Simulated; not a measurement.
# Cost against accuracy in the optics of WSO (model structure)

Aim: to see which settings the spectrum of WSO (model structure) depends on, and what each costs. The structure is a model built here, which may or may not match a known phase.

Calculated with an electronic-structure code; DFT, PBE, plane-wave PAW, default files, scalar-relativistic, independent-particle optical response without local fields.

Most raw output is cut from this account.

### Step 1. Starting point

The cell holds 3 atoms: 1 W, 1 S and 1 O. Cell: a = 2.883 Å, b = 2.883 Å, c = 29.449 Å, α = 90.0°, β = 90.0°, γ = 120.0°. The S of the upper face replaced by O in a single layer of WS2. Vacuum lies along c. The height across the vacuum is the one that the program set for its solve, not the one typed.

### Step 2. Relaxation

The structure was built or cut out here, so it is relaxed before any spectrum is computed.

This step: DFT, PBE, plane-wave PAW, default files, scalar-relativistic, relaxation.

input.yaml

```yaml
crystal:
  lattice:
    - [2.88313619, 0.0, 0.0]
    - [-1.44156809, 2.49686918, 0.0]
    - [0.0, 0.0, 19.11892362]
  atoms:
    - { symbol: W, position: [0.66666667, 0.33333333, 0.5] }
    - { symbol: S, position: [0.0, 0.0, 0.42612978] }
    - { symbol: O, position: [0.0, 0.0, 0.57387022] }
  periodic: [true, true, false]
kpoints:
  mp_grid: { grid: [11, 11, 1] }
scf:
  occupations: { method: fermi_dirac, width: 0.05 }
hamiltonian:
  xc: pbe
  pseudopotentials: { kind: paw }
output:
  forces: true
  stress: true
relax:
  f_tol: 0.02
  max_steps: 50
  cell: {}
```

Launch:

```console
> dft run input.yaml --threads 4 --pin off --max-ram 8192MiB --backend cpu --events-out ev --progress --plain --runs-dir out
```

The job ended after 14 s (4 threads of Intel Xeon Platinum 8488C (Sapphire Rapids), shared host; peak memory 0.53 GiB; 49 s of CPU time).

With the open boundary the program solves in a cell lengthened to 29.4 Å along the normal; volumes below are of that cell.

The steps of the relaxation:

```tsv
step	energy less that of the first step (eV)	largest force component (eV/Å)	volume (Å³)
1	0.0000	11.2237	212.00
2	-1.4567	1.6181	233.20
3	-1.5241	0.1708	229.25
4	-1.5247	0.0152	230.13
5	-1.5248	0.0071	229.94
6*	-1.5361	0.0075	229.94
7	-1.5360	0.0004	230.33
8*	-1.5362	0.0004	230.33
```

Relaxation steps marked * repeat the geometry before them on a plane-wave basis chosen anew for their cell, so energy and pressure can jump there.

The run keeps the 6 symmetry operations that it works with, so distortions that break them were not tested.

```tsv
cell as run	before	after	change
a (Å)	2.883	3.005	+4.2 %
b (Å)	2.883	3.005	+4.2 %
```

The atoms that moved most (Å, along periodic axes as changes of fractional coordinates times the final cell, across vacuum about the mean position):

```tsv
atom	dx	dy	dz	length
W1	0.000	0.000	0.156	0.156
O3	0.000	0.000	-0.090	0.090
S2	0.000	0.000	-0.066	0.066
```

The relaxed structure:

```
W S O
1.0
     3.00519    0.00000    0.00000
    -1.50260    2.60257    0.00000
     0.00000    0.00000   29.44928
W S O
1 1 1
Cartesian
  1.5026 0.8675 9.7158
  0.0000 0.0000 8.0810
  0.0000 0.0000 10.8816
```

The relaxation ends with a largest force component of 3.6e-4 eV/Å.

### Step 3. Spectrum

With the density converged, the vertical transitions are summed over the zone.

This step: DFT, PBE, plane-wave PAW, default files, scalar-relativistic, independent-particle optical response without local fields.

input.yaml

```yaml
crystal:
  lattice:
    - [3.0051928277, -3.0e-09, 0.0]
    - [-1.5025964112, 2.6025733335, 0.0]
    - [0.0, 0.0, 29.4492763759]
  atoms:
    - { symbol: W, position: [0.6666666667, 0.3333333333, 0.3299165863] }
    - { symbol: S, position: [0.0, 0.0, 0.2744034976] }
    - { symbol: O, position: [0.0, 0.0, 0.3695030099] }
  periodic: [true, true, false]
kpoints:
  mp_grid: { grid: [10, 10, 1] }
scf:
  occupations: { method: fixed }
hamiltonian:
  xc: pbe
  pseudopotentials: { kind: paw }
output:
  optics:
    e_range: [0, 10]
    de: 0.05
    sigma: 0.1
    nscf_kmesh: { grid: [18, 18, 1] }
    bands: { spectra_wanted_up_to: 10 }
```

Wall time 19 s (4 threads); peak memory 1 GiB; 73 s of CPU time.

Numbers from this step:

| Quantity | Value |
| --- | --- |
| static polarisability along x | 5.454 Å |
| onset (0.5 % absorbance, or the direct gap if higher) | 2.328 eV |
| strongest absorbance peak | 4.955 eV |
| peak absorbance | 27.90 % |
| least direct gap on the mesh | 2.328 eV |
| bands summed | 34 |
| spectra valid up to | 14.66 eV |
| program's estimate of the k-sum error in Im epsilon | 0.08 % |
| electrons in the f-sum | 17.22 |

The absorbance of the free sheet, E ∥ x or y has structure finer than the step of the table below, so its rows give means over 0.25 eV, whole bins alone (the curve runs from 0 to 10 eV). Peaks (eV: height): 3.300: 16.1, 4.200: 18.1, 4.950: 27.9, 8.550: 17.6.

The absorbance of the free sheet, E ∥ x or y by photon energy; means over each step:

photon energy (eV), absorbance of the free sheet, E ∥ x or y (%) and a bar:
```
     1.75        0.0 
     2.00        0.0 
     2.25        2.5 ###
     2.50       10.1 ############
     2.75       12.0 ##############
     3.00       13.0 ###############
     3.25       15.1 ##################
     3.50       11.9 ##############
     3.75        8.4 ##########
     4.00        8.6 ##########
     4.25       15.0 ##################
     4.50       11.5 ##############
     4.75       17.7 #####################
     5.00       25.3 ##############################
     5.25       16.6 ####################
     5.50       13.9 ################
     5.75       14.5 #################
     6.00       16.2 ###################
     6.25       13.5 ################
     6.50       11.7 ##############
     6.75       10.1 ############
     7.00       10.1 ############
     7.25       12.3 ###############
     7.50       13.9 ################
     7.75       13.5 ################
     8.00       11.6 ##############
     8.25       14.3 #################
     8.50       16.6 ####################
     8.75       13.7 ################
     9.00       13.3 ################
     9.25       10.5 ############
     9.50        9.1 ###########
     9.75        9.7 ###########
```

### Step 4. Sum at the mesh points, 18×18×1

How good is the plain sum over mesh points?

Edit input.yaml of step 3 so:

```diff
@@ -23,2 +23,3 @@
     nscf_kmesh: { grid: [18, 18, 1] }
+    kdotp_interpolation: "off"
     bands: { spectra_wanted_up_to: 10 }
```

The job ended after 12 s (4 threads; peak memory 0.71 GiB).

This step gave:

- static polarisability along x: 5.453 Å
- spectra valid up to: 14.77 eV

The sum runs over mesh points 0.13 Å⁻¹ apart with no interpolation, so peaks are partly noise of the mesh and static values carry its error.

The absorbance of the free sheet has structure finer than the step of the table below, so its rows give means over 0.25 eV, whole bins alone (the curve runs from 0 to 10 eV). Peaks (eV: height): base run 3.300: 16.1, 4.200: 18.1, 4.950: 27.9, 8.550: 17.6; sum at the mesh points, 18×18×1 3.200: 15.3, 4.200: 18.4, 4.950: 27.8, 5.950: 17.1, 8.550: 18.0, 8.950: 15.8.

The runs together. Absorbance of the free sheet against photon energy; means over each step:

```tsv
photon energy (eV)	base run (%)	sum at the mesh points, 18×18×1 (%)
1.75	0	0
2.00	0.00577	0.00621
2.25	2.47	2.50
2.50	10.1	9.80
2.75	12.0	12.2
3.00	13.0	13.1
3.25	15.1	14.9
3.50	11.9	12.3
3.75	8.42	8.36
4.00	8.63	8.36
4.25	15.0	15.1
4.50	11.5	11.6
4.75	17.7	17.7
5.00	25.3	25.2
5.25	16.6	16.8
5.50	13.9	13.8
5.75	14.5	14.3
6.00	16.2	16.7
6.25	13.5	13.0
6.50	11.7	11.3
6.75	10.1	11.2
7.00	10.1	9.42
7.25	12.3	12.4
7.50	13.9	13.7
7.75	13.5	13.4
8.00	11.6	12.0
8.25	14.3	14.0
8.50	16.6	16.8
8.75	13.7	13.1
9.00	13.3	13.8
9.25	10.5	10.5
9.50	9.10	8.64
9.75	9.67	9.82
```

The static polarisability stays at 5.45 Å and the least direct gap stays at 2.33 eV, in 64 % of the base run's time.

### Step 5. Functional PBEsol

Another local or semilocal functional on the same cell shows how much of the result is the choice of functional.

This step: DFT, PBEsol, plane-wave PAW, default files, scalar-relativistic, independent-particle optical response without local fields.

Edit input.yaml of step 4 so:

```diff
@@ -15,3 +15,3 @@
 hamiltonian:
-  xc: pbe
+  xc: pbesol
   pseudopotentials: { kind: paw }
@@ -23,3 +23,2 @@
     nscf_kmesh: { grid: [18, 18, 1] }
-    kdotp_interpolation: "off"
     bands: { spectra_wanted_up_to: 10 }
```

Elapsed: 19 s, on 4 threads; peak memory 1 GiB; 72 s of CPU time.

This step gave:

- static polarisability along x: 5.508 Å
- onset (0.5 % absorbance, or the direct gap if higher): 2.307 eV
- strongest absorbance peak: 4.938 eV
- peak absorbance: 28.08 %
- least direct gap on the mesh: 2.307 eV
- spectra valid up to: 14.76 eV
- electrons in the f-sum: 17.29

The absorbance of the free sheet has structure finer than the step of the table below, so its rows give means over 0.5 eV, whole bins alone (the curve runs from 0 to 10 eV). Peaks (eV: height): base run 3.30: 16.1, 4.20: 18.1, 4.95: 27.9, 8.55: 17.6; functional PBEsol 3.30: 16.1, 4.20: 18.4, 4.95: 28.0, 5.95: 17.1, 8.55: 17.9.

The runs together. Table of absorbance of the free sheet by photon energy; means over each step:

```tsv
photon energy (eV)	base run (%)	functional PBEsol (%)
1.5	0	0
2.0	0.136	0.211
2.5	9.06	9.05
3.0	13.2	13.3
3.5	12.2	12.0
4.0	10.5	10.7
4.5	12.7	13.6
5.0	22.4	22.6
5.5	14.3	14.2
6.0	15.5	15.8
6.5	11.6	11.4
7.0	10.3	10.3
7.5	13.7	13.7
8.0	12.4	12.4
8.5	15.7	15.9
9.0	12.6	12.8
9.5	9.52	9.65
```

The static polarisability goes from 5.45 to 5.51 Å, the least direct gap goes from 2.33 to 2.31 eV, the onset goes from 2.33 to 2.31 eV and the strongest peak goes from 4.95 to 4.94 eV, at about the same cost.

### Step 6. One more variant

In this try the input is made faulty on purpose, to show what that does.

This step: DFT, PBE, plane-wave PAW, default files, scalar-relativistic, independent-particle optical response without local fields.

Edit input.yaml of step 5 so:

```diff
@@ -14,4 +14,5 @@
   occupations: { method: fixed }
+  max_iter: 60
 hamiltonian:
-  xc: pbesol
+  xc: pbe
   pseudopotentials: { kind: paw }
@@ -24 +25,2 @@
     bands: { spectra_wanted_up_to: 10 }
+    scheme: lorentzian
```

Wall time 0.03 s (4 threads); peak memory 0.03 GiB.

The run ended with an error.

The program's message: “Error: YAML parse error: error: line 26 column 5: unknown variant `lorentzian`, expected one of fermi_dirac, gaussian, methfessel_paxton”

The change that led to it: output.optics.scheme = "lorentzian".

The base run's input doesn't have this fault.

### Step 7. Spin-orbit coupling

Does spin-orbit coupling matter here? It needs spinor wave functions, so it costs several times more.

This step: DFT, PBE, plane-wave PAW, default files, with spin-orbit coupling, independent-particle optical response without local fields.

Edit input.yaml of step 6 so:

```diff
@@ -14,6 +14,8 @@
   occupations: { method: fixed }
-  max_iter: 60
 hamiltonian:
   xc: pbe
-  pseudopotentials: { kind: paw }
+  pseudopotentials: { kind: paw_fr }
+magnetization:
+  noncollinear: true
+  spin_orbit: true
 output:
@@ -25,2 +27 @@
     bands: { spectra_wanted_up_to: 10 }
-    scheme: lorentzian
```

The job ended after 1.8 min (4 threads; peak memory 2 GiB).

Read-outs, printed or worked out from the files:

```
static polarisability along x                         : 5.499 Å
onset (0.5 % absorbance, or the direct gap if higher) : 2.181 eV
strongest absorbance peak                             : 5.027 eV
peak absorbance                                       : 21.46 %
least direct gap on the mesh                          : 2.181 eV
bands summed                                          : 66
spectra valid up to                                   : 13.64 eV
program's estimate of the k-sum error in Im epsilon   : 0.06 %
electrons in the f-sum                                : 17.02
```

The absorbance of the free sheet has structure finer than the step of the table below, so its rows give means over 0.25 eV, whole bins alone (the curve runs from 0 to 10 eV). Peaks (eV: height): base run 3.300: 16.1, 4.200: 18.1, 4.950: 27.9, 8.550: 17.6; spin-orbit coupling 3.050: 14.4, 4.400: 17.0, 5.050: 21.4, 7.650: 16.3, 8.650: 15.2.

The runs together. The absorbance of the free sheet by photon energy; means over each step:

```tsv
photon energy (eV)	base run (%)	spin-orbit coupling (%)
1.75	0	2.2e-5
2.00	0.00577	0.350
2.25	2.47	5.63
2.50	10.1	8.72
2.75	12.0	11.8
3.00	13.0	13.8
3.25	15.1	12.9
3.50	11.9	11.9
3.75	8.42	9.13
4.00	8.63	9.79
4.25	15.0	11.6
4.50	11.5	14.9
4.75	17.7	17.7
5.00	25.3	20.8
5.25	16.6	18.2
5.50	13.9	14.4
5.75	14.5	14.7
6.00	16.2	15.8
6.25	13.5	14.1
6.50	11.7	11.9
6.75	10.1	11.2
7.00	10.1	10.2
7.25	12.3	11.0
7.50	13.9	14.1
7.75	13.5	14.6
8.00	11.6	12.2
8.25	14.3	13.9
8.50	16.6	14.7
8.75	13.7	14.2
9.00	13.3	13.3
9.25	10.5	11.5
9.50	9.10	9.71
9.75	9.67	9.57
```

The static polarisability goes from 5.45 to 5.50 Å, the least direct gap goes from 2.33 to 2.18 eV, the onset goes from 2.33 to 2.18 eV and the strongest peak goes from 4.95 to 5.03 eV, at 5.4 times the base run's time.

### Step 8. Biaxial strain, x +2.0 %, y +2.0 %

Deforming the cell changes overlaps and with them gaps and oscillator strengths.

This step: DFT, PBE, plane-wave PAW, default files, scalar-relativistic, independent-particle optical response without local fields.

input.yaml, the sections that differ from step 7:

```yaml
crystal:
  lattice:
    - [3.0652966842, -3.1e-09, 0.0]
    - [-1.5326483395, 2.6546248002, 0.0]
    - [0.0, 0.0, 29.4492763759]
  atoms:
    - { symbol: W, position: [0.6666666667, 0.3333333333, 0.3299165863] }
    - { symbol: S, position: [0.0, 0.0, 0.2744034976] }
    - { symbol: O, position: [0.0, 0.0, 0.3695030099] }
  periodic: [true, true, false]
hamiltonian:
  xc: pbe
  pseudopotentials: { kind: paw }
# kpoints, scf, output: as in step 7
# magnetization: removed
```

It took 20 s on 4 threads; peak memory 1.1 GiB; 75 s of CPU time.

This step gave:

| Quantity | Value |
| --- | --- |
| static polarisability along x | 5.690 Å |
| onset (0.5 % absorbance, or the direct gap if higher) | 2.106 eV |
| strongest absorbance peak | 4.697 eV |
| peak absorbance | 22.68 % |
| least direct gap on the mesh | 2.106 eV |
| bands summed | 35 |
| spectra valid up to | 14.46 eV |
| program's estimate of the k-sum error in Im epsilon | 0.07 % |
| electrons in the f-sum | 17.25 |

The atoms keep their fractional positions in the strained cell; they aren't relaxed.

The absorbance of the free sheet has structure finer than the step of the table below, so its rows give means over 0.25 eV, whole bins alone (the curve runs from 0 to 10 eV). Peaks (eV: height): base run 3.300: 16.1, 4.200: 18.1, 4.950: 27.9, 8.550: 17.6; biaxial strain, x +2.0 %, y +2.0 % 3.200: 15.2, 3.900: 18.1, 4.700: 22.7, 8.150: 16.3.

The runs together. The absorbance of the free sheet by photon energy; means over each step:

```tsv
photon energy (eV)	base run (%)	biaxial strain, x +2.0 %, y +2.0 % (%)
1.75	0	0.00128
2.00	0.00577	1.33
2.25	2.47	7.90
2.50	10.1	11.4
2.75	12.0	12.0
3.00	13.0	12.8
3.25	15.1	14.4
3.50	11.9	10.9
3.75	8.42	10.9
4.00	8.63	11.2
4.25	15.0	5.96
4.50	11.5	15.4
4.75	17.7	21.5
5.00	25.3	18.8
5.25	16.6	14.5
5.50	13.9	14.6
5.75	14.5	14.7
6.00	16.2	13.5
6.25	13.5	12.3
6.50	11.7	9.83
6.75	10.1	10.6
7.00	10.1	13.1
7.25	12.3	12.7
7.50	13.9	11.8
7.75	13.5	13.2
8.00	11.6	15.3
8.25	14.3	14.3
8.50	16.6	13.3
8.75	13.7	11.0
9.00	13.3	9.17
9.25	10.5	9.32
9.50	9.10	8.50
9.75	9.67	9.66
```

The static polarisability goes from 5.45 to 5.69 Å, the least direct gap goes from 2.33 to 2.11 eV, the onset goes from 2.33 to 2.11 eV and the strongest peak goes from 4.95 to 4.70 eV, at about the same cost.

### Step 9. The ladder

Missteps, static runs and runs along another axis are left out of this table.

Times are for 4 threads of Intel Xeon Platinum 8488C (Sapphire Rapids), shared host. The runs compared:

```tsv
no.	run	static polarisability along x (Å)	least direct gap on the mesh (eV)	time	memory (GiB)
1	spectrum	5.454	2.328	19 s	1.0
2	sum at the mesh points, 18×18×1 (k not converged)	5.453	2.328	12 s	0.71
3	functional PBEsol	5.508	2.307	19 s	1.0
4	spin-orbit coupling	5.499	2.181	1.8 min	2.0
5	biaxial strain, x +2.0 %, y +2.0 %	5.690	2.106	20 s	1.1
```

### Step 10. Summary of results

```yaml
static_polarisability_along_x: 5.45 Å
onset_0p5_absorbance_or_the_direct_gap_if_higher: 2.33 eV
strongest_absorbance_peak: 4.95 eV
peak_absorbance: 27.9 %
```

In words: The static polarisability, missteps apart, moves most in “biaxial strain, x +2.0 %, y +2.0 %” (+4 %). It changes by under 1 % in “functional PBEsol”, “spin-orbit coupling” and “sum at the mesh points, 18×18×1”. Lines 0.1 eV wide carry a tail of absorption under the direct gap, past the threshold already at 2.20 eV. Across the runs of step 9 the static polarisability along x runs from 5.45 Å (sum at the mesh points, 18×18×1 (k not converged)) to 5.69 Å (biaxial strain, x +2.0 %, y +2.0 %), while the wall time spans a factor of 8.5. Excitons and phonon-assisted transitions are missing, and so are local fields; PBE gaps are as a rule too small, which pulls the onset down and the polarisability up. In the base run ε includes the program's bounded estimate of what the bands above those summed add. Spin-orbit coupling is left out of the base run although heavy atoms are present. In the base run the cell is 29.4 Å high, and the in-plane polarisability is (ε − 1) times that height over 4π; a run in another cell uses its own height.

[Logs are printed without paths, hosts, clocks, repeated set-up lines and the standing remarks that a program may print on its own settings, such as how far it seeks lower states.]

[Hosts, paths, dates, database ids (printed as entryN), source tags and the programs' standing remarks are cut or masked in the printed files.]
